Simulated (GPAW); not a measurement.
**Cost against accuracy in the optics of RbBr**

Aim: to see which settings the spectrum of RbBr depends on, and what each costs. The cell comes from an older database entry, whose edges can differ from later determinations, mostly by under a per cent.

Method: DFT, PBE, plane-wave PAW (GPAW data sets), scalar-relativistic, RPA, optical limit, in GPAW 26.7.0.

The database entry behind the starting cell differs from later determinations by our own check (about 0.5 % short), so it need not match the best structure at ambient conditions.

### 1. The starting structure

Symmetry: Fm-3m, No. 225, cubic system. Conventional cell: a = 6.854 Å, b = 6.854 Å, c = 6.854 Å, α = 90.00°, β = 90.00°, γ = 90.00°. Nearest to Rb lie 6 Br at 3.43 Å. Nearest to Br lie 6 Rb at 3.43 Å. Farther neighbours and most contacts between anions are not listed.

As a file:

```cif
data_structure
_symmetry_space_group_name_H-M 'Fm-3m'
_symmetry_Int_Tables_number 225
_cell_length_a 6.8540
_cell_length_b 6.8540
_cell_length_c 6.8540
_cell_angle_alpha 90.000
_cell_angle_beta 90.000
_cell_angle_gamma 90.000
_cell_volume 321.98
loop_
_atom_site_label
_atom_site_type_symbol
_atom_site_symmetry_multiplicity
_atom_site_Wyckoff_symbol
_atom_site_fract_x
_atom_site_fract_y
_atom_site_fract_z
_atom_site_occupancy
Rb1 Rb 4 a 0.00000 0.00000 0.00000 1
Br1 Br 4 b 0.50000 0.00000 0.00000 1
```

### 2. Ground state

The self-consistent density comes first; it also tells whether there is a gap, which decides the occupations and the need for a Drude term.

This step: DFT, PBE, plane-wave PAW (GPAW data sets), scalar-relativistic, ground state (GPAW 26.7.0).

Input file gs.py:

```python
from ase import Atoms
from ase.dft.bandgap import bandgap
from gpaw import GPAW, PW, FermiDirac

atoms = Atoms(['Rb', 'Br'],
              cell=[[0.000000000000, 3.427000000000, 3.427000000000],
                    [3.427000000000, 0.000000000000, 3.427000000000],
                    [3.427000000000, 3.427000000000, 0.000000000000]],
              scaled_positions=[[0.000000000000, 0.000000000000, 0.000000000000],
                                [0.500000000000, 0.500000000000, 0.500000000000]],
              pbc=[True, True, True])
atoms.calc = GPAW(mode=PW(500), xc='PBE', kpts={'size': (6, 6, 6), 'gamma': True},
                  occupations=FermiDirac(0.05), maxiter=150, txt='gs.txt')
print('energy (eV)', atoms.get_potential_energy())
print('Fermi level (eV)', atoms.calc.get_fermi_level())
print('valence electrons', atoms.calc.get_number_of_electrons())
print('gap (eV)', bandgap(atoms.calc, output=None)[0])
print('direct gap (eV)', bandgap(atoms.calc, direct=True, output=None)[0])
atoms.calc.write('gs.gpw')
```

Run with:

```console
$ OMP_NUM_THREADS=1 python gs.py
```

Numbers of over 12 decimals in the logs are rounded to 6 here.

The program printed:

```text
__  _  _
 | _ |_)|_||  |
 |__||  | ||/\| - 26.7.0

Versions:
  Python: 3.12.14
  ASE:    3.29.0
  Numpy:  2.5.5
  Scipy:  1.18.1
  Libxc:  7.0.0

Input parameters:
  mode=PW(ecut=500.0),
  kpts=MonkhorstPack(size=(6, 6, 6), gamma=True),
  maxiter=150,
  occupations=Occupations(name='fermi-dirac', width=0.05, fixmagmom=False),
  xc=XC(name='PBE')

Diagonalizing LCAO Hamiltonian
Converting LCAO to pw mode

[...]
|          1 |       -12.251 |     2.000 |
|          2 |        -8.578 |     2.000 |
[...]
|          7 |        -0.082 |     2.000 |
|          8 |         4.285 |     0.000 |

Gap: 4.368 eV
Transition (v -> c):
  (s=0, k=0, n=7, [0.00, 0.00, 0.00]) -> (s=0, k=0, n=8, [0.00, 0.00, 0.00])
No difference between direct/indirect transitions

--- standard output ---
energy (eV) -6.049060
Fermi level (eV) 1.657149
valence electrons 16.0
gap (eV) 4.367743
direct gap (eV) 4.367743
[key lines of the parts left out:]
Converged in 8 steps
Free energy:      -6.049060
dipole moment: (-26.243255, -26.243255, -26.243255)  # |e|*Ang
```

Elapsed: 5.8 s, on 1 thread of Arm Neoverse V1, shared host; peak memory 0.15 GiB.

This step gave:

* energy: -6.049 eV
* Fermi energy: 1.657 eV
* gap on the k-mesh: 4.368 eV
* direct gap on the mesh: 4.368 eV
* electrons: 16

There is a gap, 4.37 eV on this mesh (points off the mesh can give less), so no carriers' term is needed.

### 3. Bands for the response

The response needs many more empty bands than the density does.

This step: DFT, PBE, plane-wave PAW (GPAW data sets), scalar-relativistic, bands at fixed density (GPAW 26.7.0).

Input file nscf.py:

```python
from ase.dft.bandgap import bandgap
from gpaw import GPAW, FermiDirac

calc = GPAW('gs.gpw').fixed_density(kpts={'size': (9, 9, 9), 'gamma': True}, nbands=72, convergence={'bands': 66},
                                    occupations=FermiDirac(0.001), txt='nscf.txt')
print('gap (eV)', bandgap(calc, output=None)[0])
print('direct gap (eV)', bandgap(calc, direct=True, output=None)[0])
print('top band over the Fermi level (eV)', min(calc.get_eigenvalues(kpt=k)[65] for k in range(len(calc.get_ibz_k_points()))) - calc.get_fermi_level())
calc.write('full.gpw', mode='all')
```

Run with:

```console
$ OMP_NUM_THREADS=1 python nscf.py
```

The program printed:

```text
Diagonalizing LCAO Hamiltonian
Converting LCAO to pw mode
convergence criteria:
- Maximum integral of absolute [eigenst]ate change: 4e-08 eV^2 / valence electron
maximum number of iterations: 150

SCF iterations
|iter     |      energy | eigst |  dens |
|iter:   1||             | +4.09 |       |
|iter:   2||             | +2.84 |       |
|iter:   3||             | +1.68 |       |
[...]
|iter:  18||             | -6.83 |       |
|iter:  19||             | -7.24 |       |
|iter:  20||             | -7.56c|       |
SCF steps: 20
  __  _  _
 | _ |_)|_||  |
 |__||  | ||/\| - 26.7.0

Versions:
  Python: 3.12.14
  ASE:    3.29.0
  Numpy:  2.5.5
  Scipy:  1.18.1
  Libxc:  7.0.0

Input parameters:
  mode=PW(ecut=500.0),
  convergence={'bands': 66},
  gpts=array([25, 25, 25]),
  kpts=MonkhorstPack(size=(9, 9, 9), gamma=True),
  maxiter=150,
  nbands=72,
  occupations=Occupations(name='fermi-dirac', width=0.001, fixmagmom=False),
  parallel={},
  xc=XC(name='PBE')

--- standard output ---
gap (eV) 4.367743
direct gap (eV) 4.367743
top band over the Fermi level (eV) 42.228272
```

Wall time 2.8 min (1 thread); peak memory 0.24 GiB.

### 4. Dielectric function, RPA

Transitions between filled and empty bands, summed over the zone, give the optical response, so mesh, band count and broadening shape it.

The induced potential is part of this response.

This step: DFT, PBE, plane-wave PAW (GPAW data sets), scalar-relativistic, RPA, optical limit (GPAW 26.7.0).

Input file df.py:

```python
from gpaw.response.df import DielectricFunction

df = DielectricFunction('full.gpw', frequencies={'type': 'nonlinear', 'domega0': 0.03, 'omega2': 8},
                        ecut=50,
                        eta=0.15,
                        nbands=66,
                        txt='df.txt')
for direction in ['x']:
    df.get_dielectric_function(xc='RPA', direction=direction, filename=f'df_{direction}.csv')
```

Run with:

```console
$ OMP_NUM_THREADS=1 python df.py
```

The program printed:

```text
Using integrator: PointIntegrator
NonLinearFrequencyDescriptor(from 0.000 to 73.623 eV, 511 points)
Nonperiodic BCs:  [False False False]
Using integrator: PointIntegrator
NonLinearFrequencyDescriptor(from 0.000 to 73.623 eV, 511 points)
Nonperiodic BCs:  [False False False]

Calculating chi0 body with:
    Ground state adapter containing:
    Number of spins: 1
    Number of kpoints: 729
    Number of irreducible kpoints: 35
    Number of completely occupied states: 8
    Number of partially occupied states: 8

    Linear response parametrization:
    q_c: [0.0, 0.0, 0.0]
[...]
Calculating chi0 optical extensions with:
    Ground state adapter containing:
    Number of spins: 1
    Number of kpoints: 729
    Number of irreducible kpoints: 35
    Number of completely occupied states: 8
    Number of partially occupied states: 8

    Linear response parametrization:
    Number of frequency points: 511
    Planewave cutoff: 50.0
    Number of bands: 66
    Number of planewaves: 59
    Broadening (eta): 0.15
Integrating chi0 head and wings.

Symmetries of q_c:
    Direct symmetries (Uq -> q): 48
    Indirect symmetries (TUq -> q): 0
In total 48 allowed symmetries.

35 groups of equivalent kpoints. 95.198903% reduction.

Integral kind: spectral function wings
```

The job ended after 15 s (1 thread; peak memory 0.3 GiB).

This step gave:

* electronic dielectric constant ε∞, mean over x, y and z (by symmetry where fewer were run): 2.354
* main peak of Im epsilon, first axis: 7.251 eV
* centre of weight of the strongest loss peak in the window: 11.70 eV

Values under the direct gap are tails of Lorentzian lines. Im ε, E ∥ x against photon energy; read off at these points:

```
photon energy (eV)  Im ε, E ∥ x
              0.00            0
              0.50      0.00268
              1.00      0.00553
              1.50      0.00878
              2.00       0.0127
              2.50       0.0179
              3.00       0.0254
              3.50       0.0383
              4.00       0.0700
              4.50        0.230
              5.00        0.428
              5.50        0.809
              6.00         1.26
              6.50         1.46
              7.00         2.11
              7.27         2.81
              7.50         2.07
              8.00         1.28
              8.50         1.20
              9.00         1.98
              9.50         2.37
              9.82         2.71
             10.00         2.41
             10.50         1.83
             11.00         1.21
             11.50        0.934
             12.00        0.760
             12.50        0.806
             13.00        0.571
             13.50        0.347
```

### 5. Scissors of 0.4 eV

The gap is opened by hand; the transitions move up and the static response falls.

df.py, as its differences from that of step 4:

```diff
@@ -6,2 +6,3 @@
                         nbands=66,
+                        eshift=0.4,
                         txt='df.txt')
```

Run with:

```console
$ OMP_NUM_THREADS=1 python df.py
```

The program printed:

```text
Using integrator: PointIntegrator
NonLinearFrequencyDescriptor(from 0.000 to 73.623 eV, 511 points)
Nonperiodic BCs:  [False False False]
Using integrator: PointIntegrator
NonLinearFrequencyDescriptor(from 0.000 to 73.623 eV, 511 points)
Nonperiodic BCs:  [False False False]

Calculating chi0 body with:
    Ground state adapter containing:
    Number of spins: 1
    Number of kpoints: 729
    Number of irreducible kpoints: 35
    Number of completely occupied states: 8
    Number of partially occupied states: 8

    Linear response parametrization:
    q_c: [0.0, 0.0, 0.0]
[...]
Calculating chi0 optical extensions with:
    Ground state adapter containing:
    Number of spins: 1
    Number of kpoints: 729
    Number of irreducible kpoints: 35
    Number of completely occupied states: 8
    Number of partially occupied states: 8

    Linear response parametrization:
    Number of frequency points: 511
    Planewave cutoff: 50.0
    Number of bands: 66
    Number of planewaves: 59
    Broadening (eta): 0.15
Integrating chi0 head and wings.

Symmetries of q_c:
    Direct symmetries (Uq -> q): 48
    Indirect symmetries (TUq -> q): 0
In total 48 allowed symmetries.

35 groups of equivalent kpoints. 95.198903% reduction.

Integral kind: spectral function wings
```

Run time: 15 s. Hardware: 1 thread; peak memory 0.3 GiB.

This step gave:

```
electronic dielectric constant ε∞, mean over x, y and z (by symmetry where fewer were run) : 2.304
main peak of Im epsilon, first axis                                                        : 7.651 eV
```

The runs together. Im ε against photon energy; read off at these points:

```
photon energy (eV)  base run  scissors of 0.4 eV
              0.00         0                   0
              0.50   0.00268             0.00228
              1.00   0.00553             0.00469
              1.50   0.00878             0.00738
              2.00    0.0127              0.0106
              2.50    0.0179              0.0146
              3.00    0.0254              0.0200
              3.50    0.0383              0.0281
              4.00    0.0700              0.0428
              4.50     0.230              0.0855
              5.00     0.428               0.335
              5.50     0.809               0.499
              6.00      1.26               0.752
              6.50      1.46                1.37
              7.00      2.11                1.55
              7.27      2.81                2.09
              7.50      2.07                2.39
              7.67      2.11                2.82
              8.00      1.28                2.14
              8.50      1.20                1.26
              9.00      1.98                1.24
              9.50      2.37                2.07
              9.82      2.71                2.46
             10.00      2.41                2.38
             10.24      2.21                2.72
             10.50      1.83                2.28
             11.00      1.21                1.59
             11.50     0.934                1.11
             12.00     0.760               0.921
             12.50     0.806               0.726
             13.00     0.571               0.830
             13.50     0.347               0.499
```

ε∞ goes from 2.35 to 2.30 and the main peak goes from 7.25 to 7.65 eV, at about the same cost with the bands' step included (this step alone took 15 s, against 15 s).

The most distinct maxima of the Im ε (base run) lie at 7.27 and 9.82 eV, the highest at 7.27 eV. 

### 6. Scissors of 0.8 eV

A scissors shift moves all empty bands up rigidly, as a cheap stand-in for the quasiparticle correction.

df.py, as its differences from that of step 5:

```diff
@@ -6,3 +6,3 @@
                         nbands=66,
-                        eshift=0.4,
+                        eshift=0.8,
                         txt='df.txt')
```

Run with:

```console
$ OMP_NUM_THREADS=1 python df.py
```

The program printed:

```text
Using integrator: PointIntegrator
NonLinearFrequencyDescriptor(from 0.000 to 73.623 eV, 511 points)
Nonperiodic BCs:  [False False False]
Using integrator: PointIntegrator
NonLinearFrequencyDescriptor(from 0.000 to 73.623 eV, 511 points)
Nonperiodic BCs:  [False False False]

Calculating chi0 body with:
    Ground state adapter containing:
    Number of spins: 1
    Number of kpoints: 729
    Number of irreducible kpoints: 35
    Number of completely occupied states: 8
    Number of partially occupied states: 8

    Linear response parametrization:
    q_c: [0.0, 0.0, 0.0]
[...]
Calculating chi0 optical extensions with:
    Ground state adapter containing:
    Number of spins: 1
    Number of kpoints: 729
    Number of irreducible kpoints: 35
    Number of completely occupied states: 8
    Number of partially occupied states: 8

    Linear response parametrization:
    Number of frequency points: 511
    Planewave cutoff: 50.0
    Number of bands: 66
    Number of planewaves: 59
    Broadening (eta): 0.15
Integrating chi0 head and wings.

Symmetries of q_c:
    Direct symmetries (Uq -> q): 48
    Indirect symmetries (TUq -> q): 0
In total 48 allowed symmetries.

35 groups of equivalent kpoints. 95.198903% reduction.

Integral kind: spectral function wings
```

Elapsed: 14 s, on 1 thread; peak memory 0.3 GiB.

This step gave:

```
electronic dielectric constant ε∞, mean over x, y and z (by symmetry where fewer were run) : 2.258
main peak of Im epsilon, first axis                                                        : 8.049 eV
```

The runs together. Table of Im ε by photon energy; read off at these points:

| photon energy (eV) | base run | scissors of 0.8 eV |
| --- | --- | --- |
| 0.00 | 0 | 0 |
| 0.50 | 0.00268 | 0.00197 |
| 1.00 | 0.00553 | 0.00403 |
| 1.50 | 0.00878 | 0.00630 |
| 2.00 | 0.0127 | 0.00892 |
| 2.50 | 0.0179 | 0.0121 |
| 3.00 | 0.0254 | 0.0162 |
| 3.50 | 0.0383 | 0.0220 |
| 4.00 | 0.0700 | 0.0309 |
| 4.50 | 0.230 | 0.0480 |
| 5.00 | 0.428 | 0.110 |
| 5.50 | 0.809 | 0.496 |
| 6.00 | 1.26 | 0.610 |
| 6.50 | 1.46 | 0.707 |
| 7.00 | 2.11 | 1.44 |
| 7.27 | 2.81 | 1.46 |
| 7.50 | 2.07 | 1.80 |
| 8.00 | 1.28 | 2.74 |
| 8.50 | 1.20 | 2.04 |
| 9.00 | 1.98 | 1.26 |
| 9.50 | 2.37 | 1.30 |
| 9.82 | 2.71 | 2.01 |
| 10.00 | 2.41 | 2.23 |
| 10.50 | 1.83 | 2.52 |
| 10.66 | 1.47 | 2.72 |
| 11.00 | 1.21 | 2.24 |
| 11.50 | 0.934 | 1.45 |
| 12.00 | 0.760 | 1.04 |
| 12.50 | 0.806 | 0.900 |
| 13.00 | 0.571 | 0.704 |
| 13.50 | 0.347 | 0.753 |

ε∞ goes from 2.35 to 2.26 and the main peak goes from 7.25 to 8.05 eV, at about the same cost with the bands' step included (this step alone took 14 s, against 15 s).

### 7. Scissors of 1.2 eV

df.py, as its differences from that of step 6:

```diff
@@ -6,3 +6,3 @@
                         nbands=66,
-                        eshift=0.8,
+                        eshift=1.2,
                         txt='df.txt')
```

Run with:

```console
$ OMP_NUM_THREADS=1 python df.py
```

The program printed:

```text
Using integrator: PointIntegrator
NonLinearFrequencyDescriptor(from 0.000 to 73.623 eV, 511 points)
Nonperiodic BCs:  [False False False]
Using integrator: PointIntegrator
NonLinearFrequencyDescriptor(from 0.000 to 73.623 eV, 511 points)
Nonperiodic BCs:  [False False False]

Calculating chi0 body with:
    Ground state adapter containing:
    Number of spins: 1
    Number of kpoints: 729
    Number of irreducible kpoints: 35
    Number of completely occupied states: 8
    Number of partially occupied states: 8

    Linear response parametrization:
    q_c: [0.0, 0.0, 0.0]
[...]
Calculating chi0 optical extensions with:
    Ground state adapter containing:
    Number of spins: 1
    Number of kpoints: 729
    Number of irreducible kpoints: 35
    Number of completely occupied states: 8
    Number of partially occupied states: 8

    Linear response parametrization:
    Number of frequency points: 511
    Planewave cutoff: 50.0
    Number of bands: 66
    Number of planewaves: 59
    Broadening (eta): 0.15
Integrating chi0 head and wings.

Symmetries of q_c:
    Direct symmetries (Uq -> q): 48
    Indirect symmetries (TUq -> q): 0
In total 48 allowed symmetries.

35 groups of equivalent kpoints. 95.198903% reduction.

Integral kind: spectral function wings
```

It took 14 s on 1 thread; peak memory 0.3 GiB.

Read-outs, printed or worked out from the files:

```
electronic dielectric constant ε∞, mean over x, y and z (by symmetry where fewer were run) : 2.216
main peak of Im epsilon, first axis                                                        : 8.449 eV
```

The runs together. Table of Im ε by photon energy; read off at these points:

```
photon energy (eV)  base run  scissors of 1.2 eV
              0.00         0                   0
              0.50   0.00268             0.00171
              1.00   0.00553             0.00349
              1.50   0.00878             0.00543
              2.00    0.0127             0.00763
              2.50    0.0179              0.0102
              3.00    0.0254              0.0135
              3.50    0.0383              0.0178
              4.00    0.0700              0.0240
              4.50     0.230              0.0339
              5.00     0.428              0.0543
              5.50     0.809               0.148
              6.00      1.26               0.535
              6.50      1.46               0.736
              7.00      2.11               0.777
              7.27      2.81                1.36
              7.50      2.07                1.47
              8.00      1.28                2.05
              8.50      1.20                2.74
              9.00      1.98                1.71
              9.50      2.37                1.21
              9.82      2.71                1.26
             10.00      2.41                1.49
             10.50      1.83                2.42
             11.00      1.21                2.69
             11.50     0.934                2.21
             12.00     0.760                1.44
             12.50     0.806               0.988
             13.00     0.571               0.895
             13.50     0.347               0.695
```

ε∞ goes from 2.35 to 2.22 and the main peak goes from 7.25 to 8.45 eV, at about the same cost with the bands' step included (this step alone took 14 s, against 15 s).

The most distinct maxima of the Im ε (base run) lie at 7.27 and 9.82 eV, the highest at 7.27 eV. 

(Part 1 of 2 ends here.)

[Machine, clock and banner lines and Python warnings are left out of the logs.]

[Logs are printed without paths, hosts, clocks, repeated set-up lines and the standing remarks that a program may print on its own settings, such as how far it seeks lower states.]

[Hosts, paths, dates, database ids (printed as entryN), source tags and the programs' standing remarks are cut or masked in the printed files.]
